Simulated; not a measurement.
# MgF2 (Sellaite): band gap by G0W0 on PBE, part 2 of 2

Wanted: the gap of MgF2 (Sellaite) with a many-body correction, and the time that it takes.

PBE, then G0W0 on it, plane waves, PAW. Known limits of the many-body steps: finite bands, screening cutoff and k mesh; no spin-orbit coupling in G0W0.

So far. Step 2 (Bands along the symmetry lines): Over mesh and path the gap is 7.134 eV, direct, at k = Γ. The pressure in this cell is 5 GPa; the cell is kept.

In doubt: masses and optical values from hybrid runs of this build are listed as unsure (in some of the runs), which bears on the screening that GW takes from such a start.

**3. G0W0 on the 4×4×6 mesh**

G0W0 replaces the xc potential by a self-energy built once from the orbitals of the start. Levels are corrected in the window of bands that the input names, at points of the mesh.

This step: G0W0 on PBE, plane waves, PAW.

File input.yaml:

```yaml
crystal:
  lattice:
    - [4.625, 0.0, 0.0]
    - [0.0, 4.625, 0.0]
    - [0.0, 0.0, 3.052]
  atoms:
    - { symbol: Mg, position: [0.0, 0.0, 0.0] }
    - { symbol: Mg, position: [0.5, 0.5, 0.5] }
    - { symbol: F, position: [0.303, 0.303, 0.0] }
    - { symbol: F, position: [0.197, 0.803, 0.5] }
    - { symbol: F, position: [0.697, 0.697, 0.0] }
    - { symbol: F, position: [0.803, 0.197, 0.5] }
kpoints:
  mp_grid: { grid: [4, 4, 6] }
hamiltonian:
  xc: pbe
scf:
  occupations: { method: fixed }
gw:
  n_empty_bands: 419
  ecut_chi: 200.0
  qp_bands: [v2, c2]
  qp_kpoints: band_edges
  screening: { model: contour_deformation }
```

Started as:

```sh
$ dft run input.yaml --threads 3 --pin off --max-ram 92160MiB --backend cuda --events-out ev --progress --plain --runs-dir out --devices 1 --max-vram 13GiB
```

Numbers of over 12 decimals in the logs are rounded to 6 here.

Output:

```text
GPUs: using 1 of 1 available (devices: 1).
[...]
GPU FFT provider: cuFFT
GPU libraries: cuBLAS 13.8.2, cuFFT 12.4.0, cuSOLVER 12.3.4
Crystal: 6 atoms, lattice volume = 65.284 Å³
Basis set: ecut = 420 eV, 1259 PW (Γ)
Bands: 30, of which v1, the nominal top of the filled ones, is band 24 counted from 1 (23 counted from 0)
Symmetry: 16 space group operations
[...]
k-points: 24 of 96
[...]
GPU buffer pool allocated for 24576 grid points (all kernels)
[...]
SCF iter   1: F=—  HF=-7091.069828 eV  |F-HF|=—  |Δ(HF+E_count)|=         —  Δρ=6.77e-4  dr2=1.87e-4  ethr=1.77e-3  ⟨swp⟩=4.0  Hψ=2965  notcnv=0  defer=83
[...]
SCF iter   6: F=-7091.070335 eV  HF=-7091.070335 eV  |F-HF|=1.42e-9  |Δ(HF+E_count)|=   1.90e-7  Δρ=2.62e-6  dr2=2.54e-9  ethr=1.03e-10  ⟨swp⟩=6.0  Hψ=2846  notcnv=0
SCF 1 converged in 6 iterations: F = -7091.070335 eV  dr2 = 2.54e-9
[...]
NSCF: frozen V_eff on 24 k-points, pencils in batches of 32, up to order 120
the band table was solved once the SCF had ended and its energy, with any forces and stress, was formed, with the checks that follow a solve (2836 applications of the Hamiltonian). They found nothing against the state; the energy, forces and stress were not computed again (output.eigenvalues in the input reference)
[...]
NSCF: frozen V_eff on 24 k-points
G₀W₀ screening: q 1/24
[... further progress lines ...]
SCF converged after 6 iterations
Free energy (F): -7091.070335 eV
[...]
Internal energy: -7091.070335 eV  (E = F + TS)
E sigma→0 (E₀):  -7091.070335 eV
Fermi energy:    2.439549 eV
[...]
--- Band table (eV; the first three rows and the last of 24) ---
  k-point 0: bands = [... 20 lower, 1.7170, 2.1202, 2.1202, 2.4395, 9.5742, 14.7310, 14.7310, 16.2111, ... 2 higher]
  k-point 1: bands = [... 20 lower, 1.2334, 2.0289, 2.0289, 2.3048, 10.3702, 15.3341, 15.3341, 16.5084, ... 2 higher]
  k-point 2: bands = [... 20 lower, 0.8512, 1.7869, 1.7869, 1.9039, 12.1960, 16.0854, 16.6421, 16.6421, ... 2 higher]
  k-point 23: bands = [... 20 lower, 1.8323, 1.8323, 1.9617, 1.9617, 15.7851, 15.7851, 15.7922, 15.7922, ... 2 higher]
--- G₀W₀: contour deformation, 6 samples at zero and on the imaginary axis and 3 off it, 96 q-points, 419 empty bands' worth ---
  eigenvalues of the whole cell's RPA ε∞ on this k-mesh (on a slab, of 1 + 4πα/V) = 1.9278, 1.9278, 1.9591; static W/v taken at q = 0 is 0.515902
  bands read: the sum over 443 bands ends inside a degenerate multiplet in 15 slots, whose members it reads at an even weight; the widest, k=1: bands 443 to 444 (counted from 1) at 1/2 each
  gw.qp_kpoints: band_edges: 13 of 24 stored k-points solved, in 1 pass; an edge of the gap read off the rows below is read off those points alone
    valence top: of the k-points left out ik 18 came nearest to being solved in a further pass, in band 23 (counted from 1, as in the quasiparticle table): it holds the edge there only if its correction is more favourable than any solved in that band by at least 0.493 eV; those differ by 0.153 eV
    conduction bottom: of the k-points left out ik 2 came nearest to being solved in a further pass, in band 25 (counted from 1, as in the quasiparticle table): it holds the edge there only if its correction is more favourable than any solved in that band by at least 2.622 eV; those differ by 0.536 eV
    ik  band        ε_KS         Σx   Σc(E_QP)       V_xc       Z   E_QP_lin       E_QP  E_QP is
     0    23      2.1202   -32.2763     5.1033   -24.3674  0.8166    -0.7489    -0.6853  root
     0    24      2.4395   -32.4744     5.2320   -24.4210  0.8148    -0.4476    -0.3818  root
     0    25      9.5742    -7.4917    -3.1304   -12.1034  0.8934    11.0637    11.0555  root
     0    26     14.7310    -5.7051    -3.5072   -10.8392  0.8887    16.3709    16.3580  root
     1    23      2.0289   -32.1382     5.1189   -24.1901  0.8162    -0.8658    -0.8002  root
     1    24      2.3048   -32.2454     5.2311   -24.1658  0.8147    -0.6117    -0.5436  root
     1    25     10.3702    -8.3238    -3.0842   -12.9784  0.8886    11.9500    11.9405  root
     1    26     15.3341    -6.1629    -3.5337   -11.4038  0.8845    17.0563    17.0413  root
     3    23      1.5894   -31.3344     5.2364   -23.1396  0.8134    -1.4480    -1.3690  root
     3    24      1.5894   -31.3344     5.2364   -23.1396  0.8134    -1.4480    -1.3690  root
     3    25     14.3105    -8.8804    -3.3776   -14.1809  0.8751    16.2525    16.2334  root
     3    26     14.3105    -8.8804    -3.3776   -14.1809  0.8751    16.2525    16.2334  root
     4    23      2.0778   -32.1756     5.1241   -24.2275  0.8162    -0.8114    -0.7461  root
     4    24      2.2937   -32.2205     5.2195   -24.1569  0.8148    -0.6181    -0.5504  root
     4    25     10.3158    -8.2760    -3.0805   -12.9171  0.8890    11.8858    11.8765  root
     4    26     13.7435    -7.6746    -3.3662   -12.8074  0.8826    15.5250    15.5101  root
     5    23      1.9905   -32.0303     5.1420   -24.0403  0.8158    -0.9250    -0.8575  root
     5    24      2.2228   -32.1540     5.2234   -24.0734  0.8147    -0.7032    -0.6344  root
     5    25     11.0035    -8.6884    -3.0939   -13.4220  0.8858    12.6539    12.6432  root
     5    26     14.2876    -8.0507    -3.3948   -13.2837  0.8791    16.1428    16.1258  root
     6    23      1.7995   -31.8289     5.1294   -23.8218  0.8157    -1.1479    -1.0781  root
     6    24      1.9554   -31.7353     5.2205   -23.6067  0.8144    -1.0260    -0.9528  root
     6    25     12.6393    -8.9672    -3.2178   -13.9835  0.8802    14.4524    14.4378  root
     6    26     15.5023    -8.1340    -3.4827   -13.5305  0.8744    17.4365    17.4161  root
     8    23      2.0624   -31.9605     5.1837   -23.9142  0.8151    -0.8693    -0.8001  root
     8    24      2.0624   -31.9605     5.1837   -23.9142  0.8151    -0.8693    -0.8001  root
     8    25     11.9783    -8.7561    -3.1625   -13.6418  0.8830    13.7143    13.7016  root
     8    26     11.9783    -8.7561    -3.1625   -13.6418  0.8830    13.7143    13.7016  root
     9    23      2.0200   -31.9061     5.2023   -23.8257  0.8147    -0.9287    -0.8581  root
     9    24      2.0200   -31.9061     5.2023   -23.8257  0.8147    -0.9287    -0.8581  root
     9    25     12.5363    -8.9294    -3.2036   -13.9176  0.8808    14.3351    14.3208  root
     9    26     12.5363    -8.9294    -3.2036   -13.9176  0.8808    14.3351    14.3208  root
    12    23      1.9528   -31.9736     5.1523   -23.9609  0.8156    -0.9762    -0.9076  root
    12    24      2.1667   -32.0514     5.1991   -23.9940  0.8150    -0.7603    -0.6915  root
    12    25     10.9602    -8.6864    -3.0877   -13.4082  0.8859    12.6050    12.5944  root
    12    26     14.1223    -7.7409    -3.5212   -13.1291  0.8822    16.0066    15.9894  root
    13    23      1.9111   -31.9263     5.1627   -23.8926  0.8153    -1.0294    -0.9598  root
    13    24      2.1518   -32.0964     5.2092   -24.0268  0.8148    -0.7776    -0.7086  root
    13    25     11.5661    -8.8613    -3.1269   -13.6874  0.8837    13.2773    13.2653  root
    13    26     14.6474    -7.8059    -3.3079   -12.8847  0.8781    16.4346    16.4184  root
    14    23      1.7969   -31.7386     5.1381   -23.7123  0.8155    -1.1622    -1.0913  root
    14    24      1.9939   -31.8798     5.2134   -23.7738  0.8146    -0.9704    -0.8986  root
    14    25     13.0334    -8.7646    -3.2696   -13.8506  0.8801    14.8652    14.8499  root
    14    26     15.6886    -7.4456    -3.3873   -12.6179  0.8761    17.4913    17.4736  root
    17    23      1.9495   -31.8622     5.1931   -23.7850  0.8148    -1.0057    -0.9347  root
    17    24      1.9495   -31.8622     5.1931   -23.7850  0.8148    -1.0057    -0.9347  root
    17    25     12.9809    -8.9091    -3.2521   -13.9849  0.8796    14.8200    14.8045  root
    17    26     12.9809    -8.9091    -3.2521   -13.9849  0.8796    14.8200    14.8045  root
    23    23      1.9617   -31.9679     5.1531   -23.9432  0.8156    -0.9791    -0.9099  root
    23    24      1.9617   -31.9679     5.1531   -23.9432  0.8156    -0.9791    -0.9099  root
    23    25     15.7851    -7.2288    -3.8144   -13.0602  0.8854    17.8230    17.8021  root
    23    26     15.7851    -7.2288    -3.8144   -13.0602  0.8854    17.8230    17.8021  root
```

Elapsed: 42 s, on 1 × NVIDIA H100 80GB HBM3 (shared by 6 runs) with 3 threads of AMD EPYC 7R13 (Zen 3), shared host; peak memory 2.1 GiB; 24 s of CPU time.

This step gave:

```yaml
bands_summed: 443
rpa_eps_infinity_on_this_mesh_eigenvalues: 1.928, 1.928, 1.959
plane_waves_in_the_screening_matrix: 431
q_points_in_the_mesh: 96
g0w0_gap_over_the_corrected_points: 11.44 eV
k_of_the_valence_top: 0, 0, 0
k_of_the_conduction_bottom: 0, 0, 0
starting_gap_on_the_mesh: 7.135 eV
z_at_the_valence_top: 0.8148
z_at_the_conduction_bottom: 0.8934
least_direct_g0w0_gap_over_the_corrected_points: 11.44 eV
```

Over 13 of 24 irreducible mesh points the G0W0 gap is 11.437 eV, direct, at k = Γ. The PBE gap of this run on the mesh is 7.135 eV. The two states that bound the G0W0 gap lie that far apart at the start, so the correction of the gap is 11.437 − 7.135 = +4.302 eV. The start of this run differs from the step before in mesh (6×6×8 and 4×4×6).

Labels follow the order of the start: v1 is the top filled band, c1 the lowest empty one; levels that stay degenerate share a row, the window can cut a multiplet, doubted levels are not marked in this list, bands outside the window were not corrected, and the list may be a part of the corrected levels. Levels before and after the correction, in eV, zero at the valence-band top of each column:

|  | conduction bottom | valence top |
| --- | --- | --- |
| Kohn-Sham | 7.13 | 0.00 |
| G0W0 | 11.44 | 0.00 |

|  | level | occupation | energy (eV) |
| --- | --- | --- | --- |
| Kohn-Sham | Γ v2 | 2 | -0.319 |
| Kohn-Sham | Γ v1 | 2 | 0.000 |
| Kohn-Sham | Γ c1 | 0 | 7.135 |
| Kohn-Sham | Γ c2 | 0 | 12.291 |
| G0W0 | Γ v2 | 2 | -0.304 |
| G0W0 | Γ v1 | 2 | 0.000 |
| G0W0 | Γ c1 | 0 | 11.437 |
| G0W0 | Γ c2 | 0 | 16.740 |

The parts of the quasiparticle energy for the two states that bound the G0W0 gap, in eV on the run's own scale (QP = start + Σx + Σc − Vxc, with Σc at the quasiparticle energy):

| edge | k | band | start | Σx | Σc | Vxc | Z | QP |
| --- | --- | --- | --- | --- | --- | --- | --- | --- |
| valence top | Γ | 24 | 2.439 | −32.474 | 5.232 | −24.421 | 0.815 | −0.382 |
| conduction bottom | Γ | 25 | 9.574 | −7.492 | −3.130 | −12.103 | 0.893 | 11.056 |

**4. Side by side**

Each gap is the least one over the points named; times are wall times on shared hosts, not benchmarks. A G0W0 time includes the run's own self-consistent start. Rows marked * are further runs, not shown as steps, whose inputs differ from the G0W0 step on the same start in the columns given; solver thresholds can differ too.

| level | mesh | files, cutoff | bands summed, screening | points | gap (eV) | valence top | conduction bottom | least direct gap (eV) | time |
| --- | --- | --- | --- | --- | --- | --- | --- | --- | --- |
| PBE | 6×6×8 | soft_2 PAW, 420 eV | - | mesh and path | 7.134 | Γ | Γ | 7.134 | 16 s |
| G0W0@PBE* | 4×4×6 | soft_2 PAW, 420 eV | 92, 60 eV | 13 of 24 irreducible mesh points | 11.417 | Γ | Γ | 11.417 | 8.5 s |
| G0W0@PBE* | 4×4×6 | soft_2 PAW, 420 eV | 218, 120 eV | 13 of 24 irreducible mesh points | 11.237 | Γ | Γ | 11.237 | 16 s |
| G0W0@PBE | 4×4×6 | soft_2 PAW, 420 eV | 443, 200 eV | 13 of 24 irreducible mesh points | 11.437 | Γ | Γ | 11.437 | 42 s |
| G0W0@PBE* | 2×2×4 | soft_2 PAW, 420 eV | 218, 120 eV | 7 of 9 irreducible mesh points | 11.261 | Γ | Γ | 11.261 | 12 s |
| G0W0@PBE* | 4×4×6 | soft_2 PAW, 420 eV | 218, 120 eV, plasmon pole | 13 of 24 irreducible mesh points | 11.269 | Γ | Γ | 11.269 | 23 s |

**5. Results**

```yaml
pbe_gap_over_mesh_and_path: 7.134 eV, direct, at k = Γ
g0w0_pbe_gap_over_13_of_24_irreducible_mesh_points: 11.437 eV, direct, at k = Γ
gw_settings: 4×4×6 mesh, 419 empty bands, screening to 200 eV
known_limits: finite bands, screening cutoff and k mesh; no spin-orbit coupling in G0W0
```

In words: Over 13 of 24 irreducible mesh points the G0W0 gap is 11.437 eV, direct, at k = Γ. The PBE gap of this run on the mesh is 7.135 eV. The two states that bound the G0W0 gap lie that far apart at the start, so the correction of the gap is 11.437 − 7.135 = +4.302 eV. The valence state moves by −0.382 − 2.439 = −2.821 eV and the conduction state by 11.056 − 9.574 = +1.482 eV, on the run's own scale; with 92 bands the edge states move by −2.712 and +1.570 eV, so the split between the edges depends on the bands and cutoff. Both edges that PBE shows over mesh and path lie at k points where levels were corrected. Levels at other points were not corrected, so a lower G0W0 gap elsewhere in the zone is not ruled out. From 92 bands and 60 eV to 443 bands and 200 eV the gap moves by 11.437 − 11.417 = +0.020 eV (rung by rung 11.417, 11.237, 11.437 eV); bands and screening cutoff rise together, so their parts are not told apart. The gap turns back along the series (11.417, 11.237, 11.437 eV), so no line is drawn and the limit is not known. With the 2×2×4 mesh in place of the 4×4×6 mesh and all else as in the G0W0@PBE row with 218 bands, the gap differs by 11.261 − 11.237 = +0.024 eV, and that of the start by 7.134 − 7.135 = −0.001 eV. With the plasmon pole model in place of the contour deformation model and all else as in the G0W0@PBE row with 218 bands, the gap differs by 11.269 − 11.237 = +0.032 eV. G0W0 on other starts in this series, not shown as steps and not all at these settings: 12.239 eV on HSE06 (4×4×6, soft_2 PAW, 218 bands, 120 eV) and 11.196 eV on LDA (4×4×6, soft_2 PAW, 218 bands, 120 eV). The G0W0 runs are scalar-relativistic. G0W0@PBE runs of this series with other atomic data on the same mesh, not shown as steps, give 11.230 eV (hard PAW, 1050 eV, 218 bands, screening to 120 eV; the table's row with the same empty bands and screening cutoff has 11.237 eV); where bands and cutoffs differ too, the part of the files is not isolated.

[Paths, hosts, dates, memory and timing lines, banners, echoed tables and standing remarks are left out of the program output.]

[Logs are printed without paths, hosts, clocks, repeated set-up lines and the standing remarks that a program may print on its own settings, such as how far it seeks lower states.]

[Runs of the session that timed out or met a known fault of the program may be left out.]

[Cells called generated may have been cut or substituted from an entry of the Crystallography Open Database or the Materials Project.]

[Hosts, paths, dates, database ids (printed as entryN), source tags and the programs' standing remarks are cut or masked in the printed files.]

[Where an RPA ε∞ is given, it is that of the G0W0 mesh and is not shown converged in it. Names of k-points follow the symmetry that the program found, which can be lower than the space group named. Band edges on a path are those of the sampled points; other points can move an edge, and change direct to indirect where valleys lie close.]

[Hybrid gaps are those of their k-mesh and are not shown converged in it.]
